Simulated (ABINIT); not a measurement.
Two runs on LiBH4 (F-43m).

```xyz
6
Lattice="0.0000 2.8553 2.8553 2.8553 0.0000 2.8553 2.8553 2.8553 0.0000" Properties=species:S:1:pos:R:3 pbc="T T T"
Li    0.0000    0.0000    0.0000
B     2.8553    2.8553    2.8553
H     2.1517    2.1517    2.1517
H     2.1517    3.5589    3.5589
H     3.5589    3.5589    2.1517
H     3.5589    2.1517    3.5589
```

The cell and positions are those that the Materials Project relaxed with its own functionals (PBE, PBE+U or r2SCAN), kept fixed.

The first (ABINIT, G0W0 on PBEsol, norm-conserving files, 4×4×4 mesh, 61 bands, screening to 130.6 eV, Godby-Needs plasmon pole) moved the gap on the mesh from 5.99 eV to 8.45 eV.

What gap does the second give (ABINIT, evGW on PBEsol, norm-conserving files, 4×4×4 mesh, 61 bands, screening to 130.6 eV, Godby-Needs plasmon pole, carried to self-consistency)?

9.51 eV, that is +1.05 eV from the first. Updating W too weakens the screening and widens the gap further.

The 4×4×4 mesh is coarse for this cell, which bears on the long-range parts of exchange and screening.

In the updated screening the q = 0 part is built from Kohn-Sham bands under a rigid shift, the other q from the quasiparticle levels.

Wall times in the study that this comes from, which may hold more runs than are used here (ABINIT, PBEsol, LiBH4, 6 atoms, cutoff 34 Ha), all on 4 MPI ranks of Arm Neoverse N1, shared host:

| run | k-mesh | bands | screening cutoff | frequencies | runs | wall time |
| --- | --- | --- | --- | --- | --- | --- |
| SCF | 6×6×6 | – | – | – | 1 | 13 s |
| states at fixed density | 4×4×4 | 67 | – | – | 1 | 20 s |
| screening | 4×4×4 | 61 | 4.8 Ha | plasmon pole | 1 | 14 s |
| G0W0 self-energy | 4×4×4 | 61 | 4.8 Ha | plasmon pole | 1 | 9.4 s |
| screening, one cycle | 4×4×4 | 61 | 4.8 Ha | plasmon pole | 8 | 4.6 to 13 s each |
| evGW self-energy, one cycle | 4×4×4 | 61 | 4.8 Ha | plasmon pole | 4 | 94 s each |

Each time is that of one step. Some steps read the files of earlier runs, which need not all be listed here.

[Paths, hosts, dates, memory and timing lines, banners, echoed tables and standing remarks are left out of the program output.]

[Logs are printed without paths, hosts, clocks, repeated set-up lines and the standing remarks that a program may print on its own settings, such as how far it seeks lower states.]

[Runs of the session that timed out or met a known fault of the program may be left out.]

[Hosts, paths, dates, database ids (printed as entryN), source tags and the programs' standing remarks are cut or masked in the printed files.]

[G0W0 gaps are taken among the corrected bands and points alone; a level outside them can change the order at an edge.]

[Where the unnamed code stands beside ABINIT at settings called matched, ABINIT's density can come from a denser mesh and the files from another edition; pairs whose starting gaps differed by over 0.03 eV were left out, so agreement reads better than it is.]
